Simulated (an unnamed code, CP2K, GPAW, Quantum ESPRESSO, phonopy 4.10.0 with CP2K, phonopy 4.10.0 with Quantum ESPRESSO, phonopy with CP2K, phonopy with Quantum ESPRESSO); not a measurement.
# NaCl (Fm-3m): frozen phonons in the unit cell

Aim: the zone-centre modes of NaCl (Fm-3m) from the forces on displaced atoms, in more than one program.

Calculated with the unnamed code; DFT PBEsol, scalar-relativistic, plane waves, PAW (first level).

The database entry behind the starting cell differs from later determinations by our own check (an axis about 0.4 % short against later determinations), so it need not match the best structure at ambient conditions.

## Step 1: Set-up

Symmetry: Fm-3m, No. 225, cubic system. Conventional cell: a = 5.620 Å, b = 5.620 Å, c = 5.620 Å, α = 90.00°, β = 90.00°, γ = 90.00°. Nearest to Na lie 6 Cl at 2.81 Å. Cl has 6 Na at 2.81 Å nearest. Farther neighbours and most contacts between anions are not listed.

## Step 2: A probe with smearing

A cheap run with smearing and empty bands tells whether the crystal has a gap, which sets the smearing width and the k meshes later on.

input.yaml

```yaml
crystal:
  lattice:
    - [-2.81, 0.0, 2.81]
    - [0.0, 2.81, 2.81]
    - [-2.81, 2.81, 0.0]
  atoms:
    - { symbol: Na, position: [0.0, 0.0, 0.0] }
    - { symbol: Cl, position: [0.5, 0.5, 0.5] }
kpoints:
  mp_grid: { grid: [6, 6, 6] }
hamiltonian:
  xc: pbesol
scf:
  occupations: { method: gaussian, width: 0.1 }
output:
  forces: true
  stress: true
  eigenvalues: true
```

The run is started by

```sh
$ dft run input.yaml --threads 2 --pin off --max-ram 5120MiB --backend cpu --events-out ev --progress --plain --runs-dir out
```

The runs that follow: relaxing the cell and atoms; tight relaxation; linear response in the unnamed code; displaced cells, Quantum ESPRESSO PBEsol; force constants by phonopy, Quantum ESPRESSO PBEsol; side by side: unnamed-code PBEsol and Quantum ESPRESSO PBEsol GBRV ultrasoft 45; forces on displaced atoms, GPAW LDA dzp; forces on displaced atoms, CP2K GFN1-xTB; from forces to phonons, CP2K GFN1-xTB; the two compared: unnamed-code PBEsol and CP2K GFN1-xTB; the ladder. Settings of the main run: cutoff 420 eV, 8×8×8 k-mesh, fixed occupations.

Q: Predict the highest and lowest optical mode, unnamed-code PBEsol; and highest optical zone-centre mode (first level).

With unnamed-code PBEsol the optical modes of NaCl at the zone centre lie at 166 cm⁻¹, so it is stable at Γ. Without the LO-TO term the highest polar mode is the transverse one. In the first level's cell, Quantum ESPRESSO PBEsol GBRV ultrasoft 45 misses unnamed-code PBEsol by 1.4 %, and CP2K GFN1-xTB, the farthest, misses it by 26 % of its highest frequency (root mean square). Quantum ESPRESSO PBEsol GBRV ultrasoft 45 and CP2K GFN1-xTB stand 28 % apart by the same measure.

* volume per atom: 22.0 Å³
* gap on the k-mesh: 5.01 eV
* highest and lowest optical mode, unnamed-code PBEsol: 166 and 166 cm⁻¹
* highest and lowest optical mode, Quantum ESPRESSO PBEsol GBRV ultrasoft 45: 169 and 169 cm⁻¹
* highest and lowest optical mode, CP2K GFN1-xTB: 123 and 123 cm⁻¹
* highest optical zone-centre mode (no LO-TO term) (first level): 166.4 cm⁻¹

Where modes are paired by rank, a crossing of modes can hide larger changes than these shares show. No phonons were obtained from GPAW LDA dzp. No row of the table has an imaginary mode at the zone centre; other wavevectors were not solved. No LO-TO term was added to the displaced-cell results, so polar modes near Γ lack their splitting. Fitted and semiempirical models are trusted only near the systems that they were fitted to. These are harmonic frequencies at zero temperature: anharmonic shifts and linewidths and thermal expansion are left out.

Wall times in the study that this comes from, which may hold more runs than are used here (NaCl, 2 atoms), on shared hosts:

| program | run | level | k-mesh | cutoff | basis | supercell | hardware | wall time |
| --- | --- | --- | --- | --- | --- | --- | --- | --- |
| unnamed code | SCF | PBEsol | 6×6×6 | 420 eV | – | – | 2 threads of Intel Xeon 6975P-C (Granite Rapids) | 0.26 s |
| unnamed code | cell relaxation | PBEsol | 6×6×6 | 420 eV | – | – | 2 threads of Intel Xeon 6975P-C (Granite Rapids) | 0.91 s |
| unnamed code | cell relaxation | PBEsol | 8×8×8 | 420 eV | – | – | 2 threads of Intel Xeon 6975P-C (Granite Rapids) | 0.75 s |
| unnamed code | DFPT phonons | PBEsol | 8×8×8 | 420 eV | – | – | 2 threads of Intel Xeon 6975P-C (Granite Rapids) | 3.8 s |

[Host names and launcher messages were left out of these logs when they were recorded.]

[Logs are printed without paths, hosts, clocks, repeated set-up lines and the standing remarks that a program may print on its own settings, such as how far it seeks lower states.]

[Hosts, paths, dates, database ids (printed as entryN), source tags and the programs' standing remarks are cut or masked in the printed files.]

[This study's Quantum ESPRESSO runs used version 7.5.]
